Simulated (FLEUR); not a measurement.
**How the ratio c/a moves the moments of EuO**

How does the ratio c/a change the magnetic state of EuO?

Program: FLEUR MaX-R8.1. Level of theory: PBE with U = 6 eV on Eu f; all-electron FLAPW, Dirac cores, scalar-relativistic bands. Results are calculated unless marked as measured.

Report form: the programs' logs are mostly left out.

### Step 1. The starting structure

The structure is cubic, space group Fm-3m (No. 225). Conventional cell: a = 5.144 Å, b = 5.144 Å, c = 5.144 Å, α = 90.00°, β = 90.00°, γ = 90.00°. Nearest to Eu lie 6 O at 2.57 Å. Nearest to O lie 6 Eu at 2.57 Å. Farther neighbours and most contacts between anions are not listed.

### Step 2. Factor 1, start ferro +

The scan starts at the cell as given. The U counters the self-interaction that shrinks the moments of a localised shell.

Lengths along (0, 0, 1) take the factor and those normal to it its inverse root, so the volume stays. Atoms keep their fractional places. Spheres, Kmax and the mesh are the same at all points, the spheres being those of the tightest cell. The file n_mmp_mat seeds the f occupations with whole cubic orbitals by Hund's first rule, so that the U acts from the first pass. inpgen writes inp.xml from crystal.txt; cutoffs, mixing, functional, smearing and local orbitals are then set in the file. The k list default-1 (kpts.xml, not shown) is a Γ-centred 8×8×8 mesh; where the ranks do not divide the number of points, some are split in two of half the weight.

inp.xml reads:

```
<?xml version="1.0" encoding="UTF-8" standalone="no"?>
<fleurInput fleurInputVersion="0.39">
   <comment>
      EuO
   </comment>
   <calculationSetup>
      <cutoffs Kmax="3.9" Gmax="11.7" GmaxXC="11.7" numbands="0"/>
      <scfLoop itmax="110" minDistance="0.0001" maxIterBroyd="15" imix="Anderson" alpha="0.05" precondParam="0.0" spinf="2.0" sdNocoIR="T"/>
      <coreElectrons ctail="T" frcor="F" kcrel="0" coretail_lmax="0"/>
      <xcFunctional name="pbe" relativisticCorrections="F"/>
      <magnetism jspins="2"/>
      <soc l_soc="F" theta="0.0" phi="0.0" spav="F"/>
      <expertModes spex="0" secvar="F"/>
      <geometryOptimization l_f="F" forcealpha="1.0" forcemix="BFGS" epsdisp="0.00001" epsforce="0.00001"/>
      <ldaU l_linMix="F" mixParam="0.05" spinf="1.0"/>
   </calculationSetup>
   <cell>
      <bzIntegration valenceElectrons="23.0" mode="hist" fermiSmearingEnergy="0.00183747">
         <kPointListSelection listName="default-1"/>
         <xi:include xmlns:xi="http://www.w3.org/2001/XInclude" href="kpts.xml"> </xi:include>
      </bzIntegration>
      <xi:include xmlns:xi="http://www.w3.org/2001/XInclude" href="sym.xml"> </xi:include>
      <bulkLattice scale="1.0">
         <bravaisMatrix>
            <row-1>    0.0000000000000000     4.8602811061649698     4.8602811061649698</row-1>
            <row-2>    4.8602811061649698     0.0000000000000000     4.8602811061649698</row-2>
            <row-3>    4.8602811061649698     4.8602811061649698     0.0000000000000000</row-3>
         </bravaisMatrix>
      </bulkLattice>
   </cell>
   <atomSpecies>
      <species name="Europium (7.000" element="Eu" atomicNumber="63">
         <mtSphere radius="2.72" gridPoints="899" logIncrement="0.015"/>
         <atomicCutoffs lmax="10" lnonsphr="8"/>
         <electronConfig flipSpins="F">
            <coreConfig>(1s1/2) (2s1/2) (2p1/2) (2p3/2) (3s1/2) (3p1/2) (3p3/2) (4s1/2) (3d3/2) (3d5/2) (4p1/2) (4p3/2) (4d3/2) (4d5/2)</coreConfig>
            <valenceConfig>(5s1/2) (5p1/2) (5p3/2) (6s1/2) (4f5/2) (4f7/2)</valenceConfig>
            <stateOccupation state="(4f5/2)" spinUp="3.0" spinDown="0.0"/>
            <stateOccupation state="(4f7/2)" spinUp="4.0" spinDown="0.0"/>
         </electronConfig>
         <energyParameters s="6" p="6" d="5" f="4"/>
         <ldaU l="3" U="6.0" J="0.0" l_amf="F"/>
         <lo type="SCLO" l="0" n="5" eDeriv="0"/>
         <lo type="SCLO" l="1" n="5" eDeriv="0"/>
      </species>
      <species name="Oxygen (O)" element="O" atomicNumber="8">
         <mtSphere radius="1.54" gridPoints="509" logIncrement="0.021"/>
         <atomicCutoffs lmax="6" lnonsphr="4"/>
         <electronConfig flipSpins="F">
            <coreConfig>(1s1/2)</coreConfig>
            <valenceConfig>(2s1/2) (2p1/2) (2p3/2)</valenceConfig>
            <stateOccupation state="(2p1/2)" spinUp="0.666667" spinDown="0.666667"/>
            <stateOccupation state="(2p3/2)" spinUp="1.333333" spinDown="1.333333"/>
         </electronConfig>
         <energyParameters s="2" p="2" d="3" f="4"/>
      </species>
   </atomSpecies>
   <atomGroups>
      <atomGroup species="Europium (7.000">
         <relPos label="                   1">.0000000000 .0000000000 .0000000000</relPos>
         <force calculate="T" relaxXYZ="TTT"/>
      </atomGroup>
      <atomGroup species="Oxygen (O)">
         <relPos label="                   2">1.000/2.000 1.000/2.000 1.000/2.000</relPos>
         <force calculate="T" relaxXYZ="TTT"/>
      </atomGroup>
   </atomGroups>
   <output dos="F" band="F" slice="F">
      <bandDOS minEnergy="-.5*Htr" maxEnergy="0.5*Htr" sigma="0.015" storeEVData="T"/>
      <plotting iplot="0" polar="F">
         <plot TwoD="T" vec1="  1.0  0.0  0.0" vec2="  0.0  1.0  0.0" vec3="  0.0  0.0  1.0" zero="  0.0  0.0  0.0" file="plot"/>
      </plotting>
      <moessbauerParams electricFieldGradient="F" isomerShift="F" coreHyperfine="F" valenceHyperfine="F"/>
   </output>
</fleurInput>
```

crystal.txt reads:

```
EuO
&input film=F cartesian=F /
0.00000000000  2.57195000000  2.57195000000
2.57195000000  0.00000000000  2.57195000000
2.57195000000  2.57195000000  0.00000000000
1.8897261246
1.0 1.0 1.0

2
63 0.00000000000  0.00000000000  0.00000000000 : 7.000
8 0.50000000000  0.50000000000  0.50000000000

&kpt div1=8 div2=8 div3=8 gamma=T /
```

On the command line:

```
$ OMP_NUM_THREADS=1 inpgen -f crystal.txt > inpgen.log  # inp.xml is then edited as shown
$ OMP_NUM_THREADS=1 mpirun -n 4 fleur_MPI > fleur.log
```

Wall time 16 s (4 MPI ranks of Intel Xeon Platinum 8488C (Sapphire Rapids), shared host); peak memory 0.25 GiB.

Numbers from this step:

* free energy: -297361.7197 eV
* program's band gap on this mesh (in a metal only a level spacing): 0.2813 eV
* magnetization: 7 μB
* final state: ferromagnetic, with opposed induced moments
* largest moment: 6.937 μB

After 19 cycles the largest moment stands at 6.94 μB.

### Step 3. Factor 1, start antiferro q=(0,1/2,1/2) +-

The k list default-1 (kpts.xml, not shown) is a Γ-centred 8×4×8 mesh.

inp.xml, as its differences from that of step 2:

```diff
@@ -17,3 +17,3 @@
    <cell>
-      <bzIntegration valenceElectrons="23.0" mode="hist" fermiSmearingEnergy="0.00183747">
+      <bzIntegration valenceElectrons="46.0" mode="hist" fermiSmearingEnergy="0.00183747">
          <kPointListSelection listName="default-1"/>
@@ -25,4 +25,4 @@
             <row-1>    0.0000000000000000     4.8602811061649698     4.8602811061649698</row-1>
-            <row-2>    4.8602811061649698     0.0000000000000000     4.8602811061649698</row-2>
-            <row-3>    4.8602811061649698     4.8602811061649698     0.0000000000000000</row-3>
+            <row-2>    9.7205622123299396     0.0000000000000000     9.7205622123299396</row-2>
+            <row-3>    9.7205622123299396     4.8602811061649698     4.8602811061649698</row-3>
          </bravaisMatrix>
@@ -39,2 +39,16 @@
             <stateOccupation state="(4f7/2)" spinUp="4.0" spinDown="0.0"/>
+         </electronConfig>
+         <energyParameters s="6" p="6" d="5" f="4"/>
+         <ldaU l="3" U="6.0" J="0.0" l_amf="F"/>
+         <lo type="SCLO" l="0" n="5" eDeriv="0"/>
+         <lo type="SCLO" l="1" n="5" eDeriv="0"/>
+      </species>
+      <species name="Europium (-7.000" element="Eu" atomicNumber="63">
+         <mtSphere radius="2.72" gridPoints="899" logIncrement="0.015"/>
+         <atomicCutoffs lmax="10" lnonsphr="8"/>
+         <electronConfig flipSpins="F">
+            <coreConfig>(1s1/2) (2s1/2) (2p1/2) (2p3/2) (3s1/2) (3p1/2) (3p3/2) (4s1/2) (3d3/2) (3d5/2) (4p1/2) (4p3/2) (4d3/2) (4d5/2)</coreConfig>
+            <valenceConfig>(5s1/2) (5p1/2) (5p3/2) (6s1/2) (4f5/2) (4f7/2)</valenceConfig>
+            <stateOccupation state="(4f5/2)" spinUp="0.0" spinDown="3.0"/>
+            <stateOccupation state="(4f7/2)" spinUp="0.0" spinDown="4.0"/>
          </electronConfig>
@@ -62,4 +76,12 @@
       </atomGroup>
+      <atomGroup species="Europium (-7.000">
+         <relPos label="                   2">.0000000000 1.000/2.000 .0000000000</relPos>
+         <force calculate="T" relaxXYZ="TTT"/>
+      </atomGroup>
       <atomGroup species="Oxygen (O)">
-         <relPos label="                   2">1.000/2.000 1.000/2.000 1.000/2.000</relPos>
+         <relPos label="                   3">1.000/2.000 .0000000000 1.000/2.000</relPos>
+         <force calculate="T" relaxXYZ="TTT"/>
+      </atomGroup>
+      <atomGroup species="Oxygen (O)">
+         <relPos label="                   4">1.000/2.000 1.000/2.000 1.000/2.000</relPos>
          <force calculate="T" relaxXYZ="TTT"/>
```

crystal.txt reads:

```
EuO
&input film=F cartesian=F /
0.00000000000  2.57195000000  2.57195000000
5.14390000000  0.00000000000  5.14390000000
5.14390000000  2.57195000000  2.57195000000
1.8897261246
1.0 1.0 1.0

4
63 0.00000000000  0.00000000000  0.00000000000 : 7.000
63 0.00000000000  0.50000000000  0.00000000000 : -7.000
8 0.50000000000  0.00000000000  0.50000000000
8 0.50000000000  0.50000000000  0.50000000000

&kpt div1=8 div2=4 div3=8 gamma=T /
```

The job ended after 1.8 min (4 MPI ranks; peak memory 0.46 GiB).

Spin moment in the muffin-tin sphere by atom:

| atom | spin moment in the muffin-tin sphere (μB) |
| --- | --- |
| Eu1 | 6.91 |
| Eu2 | -6.91 |
| O3 | 0.03 |
| O4 | -0.03 |

Read from the output:

* free energy: -594723.3976 eV
* program's band gap on this mesh (in a metal only a level spacing): 0.7228 eV
* magnetization: 0 μB
* final state: antiferromagnetic

After 19 cycles the largest moment stands at 6.91 μB.

### Step 4. Factor 1.1, start ferro +

The farthest finished point is shown in full.

The k list default-1 (kpts.xml, not shown) is a Γ-centred 8×8×8 mesh.

inp.xml, as its differences from that of step 3:

```diff
@@ -17,3 +17,3 @@
    <cell>
-      <bzIntegration valenceElectrons="46.0" mode="hist" fermiSmearingEnergy="0.00183747">
+      <bzIntegration valenceElectrons="23.0" mode="hist" fermiSmearingEnergy="0.00183747">
          <kPointListSelection listName="default-1"/>
@@ -24,5 +24,5 @@
          <bravaisMatrix>
-            <row-1>    0.0000000000000000     4.8602811061649698     4.8602811061649698</row-1>
-            <row-2>    9.7205622123299396     0.0000000000000000     9.7205622123299396</row-2>
-            <row-3>    9.7205622123299396     4.8602811061649698     4.8602811061649698</row-3>
+            <row-1>    0.0000000000000000     4.6340962079262065     5.3463092167814663</row-1>
+            <row-2>    4.6340962079262065     0.0000000000000000     5.3463092167814663</row-2>
+            <row-3>    4.6340962079262065     4.6340962079262065     0.0000000000000000</row-3>
          </bravaisMatrix>
@@ -39,16 +39,2 @@
             <stateOccupation state="(4f7/2)" spinUp="4.0" spinDown="0.0"/>
-         </electronConfig>
-         <energyParameters s="6" p="6" d="5" f="4"/>
-         <ldaU l="3" U="6.0" J="0.0" l_amf="F"/>
-         <lo type="SCLO" l="0" n="5" eDeriv="0"/>
-         <lo type="SCLO" l="1" n="5" eDeriv="0"/>
-      </species>
-      <species name="Europium (-7.000" element="Eu" atomicNumber="63">
-         <mtSphere radius="2.72" gridPoints="899" logIncrement="0.015"/>
-         <atomicCutoffs lmax="10" lnonsphr="8"/>
-         <electronConfig flipSpins="F">
-            <coreConfig>(1s1/2) (2s1/2) (2p1/2) (2p3/2) (3s1/2) (3p1/2) (3p3/2) (4s1/2) (3d3/2) (3d5/2) (4p1/2) (4p3/2) (4d3/2) (4d5/2)</coreConfig>
-            <valenceConfig>(5s1/2) (5p1/2) (5p3/2) (6s1/2) (4f5/2) (4f7/2)</valenceConfig>
-            <stateOccupation state="(4f5/2)" spinUp="0.0" spinDown="3.0"/>
-            <stateOccupation state="(4f7/2)" spinUp="0.0" spinDown="4.0"/>
          </electronConfig>
@@ -76,12 +62,4 @@
       </atomGroup>
-      <atomGroup species="Europium (-7.000">
-         <relPos label="                   2">.0000000000 1.000/2.000 .0000000000</relPos>
-         <force calculate="T" relaxXYZ="TTT"/>
-      </atomGroup>
       <atomGroup species="Oxygen (O)">
-         <relPos label="                   3">1.000/2.000 .0000000000 1.000/2.000</relPos>
-         <force calculate="T" relaxXYZ="TTT"/>
-      </atomGroup>
-      <atomGroup species="Oxygen (O)">
-         <relPos label="                   4">1.000/2.000 1.000/2.000 1.000/2.000</relPos>
+         <relPos label="                   2">1.000/2.000 1.000/2.000 1.000/2.000</relPos>
          <force calculate="T" relaxXYZ="TTT"/>
```

crystal.txt reads:

```
EuO
&input film=F cartesian=F /
0.00000000000  2.45225810640  2.82914500000
2.45225810640  0.00000000000  2.82914500000
2.45225810640  2.45225810640  0.00000000000
1.8897261246
1.0 1.0 1.0

2
63 0.00000000000  0.00000000000  0.00000000000 : 7.000
8 0.50000000000  0.50000000000  0.50000000000

&kpt div1=8 div2=8 div3=8 gamma=T /
```

Wall time 19 s (4 MPI ranks); peak memory 0.27 GiB; 75 s of CPU time.

Spin moment in the muffin-tin sphere by atom:

| atom | spin moment in the muffin-tin sphere (μB) |
| --- | --- |
| Eu1 | 6.93 |
| O2 | -0.09 |

Read from the output:

```yaml
free_energy: -297361.5219 eV
program_s_band_gap_on_this_mesh_in_a_metal_only_a_level_spacing: 0.01201 eV
magnetization: 7 μB
final_state: ferromagnetic, with opposed induced moments
```

After 18 cycles the largest moment stands at 6.93 μB.

### Step 5. Factor 1.1, start antiferro q=(0,1/2,1/2) +-

The k list default-1 (kpts.xml, not shown) is a Γ-centred 8×4×8 mesh.

inp.xml, as its differences from that of step 4:

```diff
@@ -17,3 +17,3 @@
    <cell>
-      <bzIntegration valenceElectrons="23.0" mode="hist" fermiSmearingEnergy="0.00183747">
+      <bzIntegration valenceElectrons="46.0" mode="hist" fermiSmearingEnergy="0.00183747">
          <kPointListSelection listName="default-1"/>
@@ -25,4 +25,4 @@
             <row-1>    0.0000000000000000     4.6340962079262065     5.3463092167814663</row-1>
-            <row-2>    4.6340962079262065     0.0000000000000000     5.3463092167814663</row-2>
-            <row-3>    4.6340962079262065     4.6340962079262065     0.0000000000000000</row-3>
+            <row-2>    9.2681924158524129     0.0000000000000000    10.6926184335629326</row-2>
+            <row-3>    9.2681924158524129     4.6340962079262065     5.3463092167814663</row-3>
          </bravaisMatrix>
@@ -39,2 +39,16 @@
             <stateOccupation state="(4f7/2)" spinUp="4.0" spinDown="0.0"/>
+         </electronConfig>
+         <energyParameters s="6" p="6" d="5" f="4"/>
+         <ldaU l="3" U="6.0" J="0.0" l_amf="F"/>
+         <lo type="SCLO" l="0" n="5" eDeriv="0"/>
+         <lo type="SCLO" l="1" n="5" eDeriv="0"/>
+      </species>
+      <species name="Europium (-7.000" element="Eu" atomicNumber="63">
+         <mtSphere radius="2.72" gridPoints="899" logIncrement="0.015"/>
+         <atomicCutoffs lmax="10" lnonsphr="8"/>
+         <electronConfig flipSpins="F">
+            <coreConfig>(1s1/2) (2s1/2) (2p1/2) (2p3/2) (3s1/2) (3p1/2) (3p3/2) (4s1/2) (3d3/2) (3d5/2) (4p1/2) (4p3/2) (4d3/2) (4d5/2)</coreConfig>
+            <valenceConfig>(5s1/2) (5p1/2) (5p3/2) (6s1/2) (4f5/2) (4f7/2)</valenceConfig>
+            <stateOccupation state="(4f5/2)" spinUp="0.0" spinDown="3.0"/>
+            <stateOccupation state="(4f7/2)" spinUp="0.0" spinDown="4.0"/>
          </electronConfig>
@@ -62,4 +76,12 @@
       </atomGroup>
+      <atomGroup species="Europium (-7.000">
+         <relPos label="                   2">.0000000000 1.000/2.000 .0000000000</relPos>
+         <force calculate="T" relaxXYZ="TTT"/>
+      </atomGroup>
       <atomGroup species="Oxygen (O)">
-         <relPos label="                   2">1.000/2.000 1.000/2.000 1.000/2.000</relPos>
+         <relPos label="                   3">1.000/2.000 .0000000000 1.000/2.000</relPos>
+         <force calculate="T" relaxXYZ="TTT"/>
+      </atomGroup>
+      <atomGroup species="Oxygen (O)">
+         <relPos label="                   4">1.000/2.000 1.000/2.000 1.000/2.000</relPos>
          <force calculate="T" relaxXYZ="TTT"/>
```

crystal.txt reads:

```
EuO
&input film=F cartesian=F /
0.00000000000  2.45225810640  2.82914500000
4.90451621280  0.00000000000  5.65829000000
4.90451621280  2.45225810640  2.82914500000
1.8897261246
1.0 1.0 1.0

4
63 0.00000000000  0.00000000000  0.00000000000 : 7.000
63 0.00000000000  0.50000000000  0.00000000000 : -7.000
8 0.50000000000  0.00000000000  0.50000000000
8 0.50000000000  0.50000000000  0.50000000000

&kpt div1=8 div2=4 div3=8 gamma=T /
```

Run time: 87 s. Hardware: 4 MPI ranks; peak memory 0.47 GiB; 5.8 min of CPU time.

Numbers from this step:

```
free energy                                                       : -594722.9905 eV
program's band gap on this mesh (in a metal only a level spacing) : 0.5340 eV
magnetization                                                     : 0 μB
final state                                                       : antiferromagnetic
largest moment                                                    : 6.903 μB
```

After 18 cycles the largest moment stands at 6.90 μB.

### Step 6. All points

In all 18 runs were made at the factors 0.9, 0.93, 0.96, 0.98, 1, 1.02, 1.04, 1.07 and 1.1, of which 18 converged. The tables hold the factors at which the parallel start converged, and CPU times count converged runs alone. Differences are of free energies.

Final states:

| factor on c at fixed volume | ferro + | antiferro q=(0,1/2,1/2) +- | CPU time (s) |
| --- | --- | --- | --- |
| 0.9 | ferromagnetic, with opposed induced moments | antiferromagnetic | 452.3 |
| 0.93 | ferromagnetic, with opposed induced moments | antiferromagnetic | 507.1 |
| 0.96 | ferromagnetic, with opposed induced moments | antiferromagnetic | 474.2 |
| 0.98 | ferromagnetic, with opposed induced moments | antiferromagnetic | 507.2 |
| 1 | ferromagnetic, with opposed induced moments | antiferromagnetic | 491.2 |
| 1.02 | ferromagnetic, with opposed induced moments | antiferromagnetic | 461.8 |
| 1.04 | ferromagnetic, with opposed induced moments | antiferromagnetic | 489.5 |
| 1.07 | ferromagnetic, with opposed induced moments | antiferromagnetic | 463 |
| 1.1 | ferromagnetic, with opposed induced moments | antiferromagnetic | 422.1 |

Table of energy over the lowest point, ferro + by factor on c at fixed volume:

| factor on c at fixed volume | energy over the lowest point, ferro + (meV a primitive cell) |
| --- | --- |
| 0.9000 | 345 |
| 0.9300 | 148 |
| 0.9600 | 41.5 |
| 0.9800 | 6.93 |
| 1.0000 | 0 |
| 1.0200 | 4.88 |
| 1.0400 | 32.3 |
| 1.0700 | 101 |
| 1.1000 | 198 |

Largest sphere moment against factor on c at fixed volume:

| factor on c at fixed volume | ferro + (μB) | antiferro q=(0,1/2,1/2) +- (μB) |
| --- | --- | --- |
| 0.9000 | 6.93 | 6.90 |
| 0.9300 | 6.93 | 6.91 |
| 0.9600 | 6.94 | 6.91 |
| 0.9800 | 6.94 | 6.91 |
| 1.0000 | 6.94 | 6.91 |
| 1.0200 | 6.94 | 6.91 |
| 1.0400 | 6.94 | 6.91 |
| 1.0700 | 6.94 | 6.91 |
| 1.1000 | 6.93 | 6.90 |

The net moment, ferro + stays at 7.00 μB a primitive cell for factor on c at fixed volume from 0.9 to 1.1.

Energy less that of the parallel start, antiferro q=(0,1/2,1/2) +- against factor on c at fixed volume:

| factor on c at fixed volume | energy less that of the parallel start, antiferro q=(0,1/2,1/2) +- (meV a seeded atom) |
| --- | --- |
| 0.9000 | 22.3 |
| 0.9300 | 21.2 |
| 0.9600 | 20.6 |
| 0.9800 | 20.5 |
| 1.0000 | 20.9 |
| 1.0200 | 21.6 |
| 1.0400 | 22.5 |
| 1.0700 | 24.3 |
| 1.1000 | 26.7 |

### Step 7. What came out

| Item | Value |
| --- | --- |
| largest moment, parallel start | 6.93 μB at 0.9, 6.93 μB at 1.1 |
| net moment, parallel start | 7.00 to 7 μB a primitive cell |
| start antiferro q=(0,1/2,1/2) +- less the parallel start | +22.3 meV at 0.9, +26.7 meV at 1.1, a seeded atom |

In words: The largest moment of the parallel start goes from 6.93 μB at 0.9 to 6.93 μB at 1.1. Its energy is least at 1 of the points run. The start antiferro q=(0,1/2,1/2) +- lies over the parallel start at every point where both finished. The opposed order is one of several, taken for its small cell; another can lie lower, so the scan does not name the ground state. Atoms were not relaxed at any point. The f shell is half filled, so the spin-only picture is fair.

[Logs and program files are shortened in this print: banners, set-up blocks, solver, clock and traceback lines can be left out without a mark of their own.]

[Logs are printed without paths, hosts, clocks, repeated set-up lines and the standing remarks that a program may print on its own settings, such as how far it seeks lower states.]

[Hosts, paths, dates, database ids (printed as entryN), source tags and the programs' standing remarks are cut or masked in the printed files.]

[Where a cell is said to come from a database of computed structures, the database is the Materials Project.]
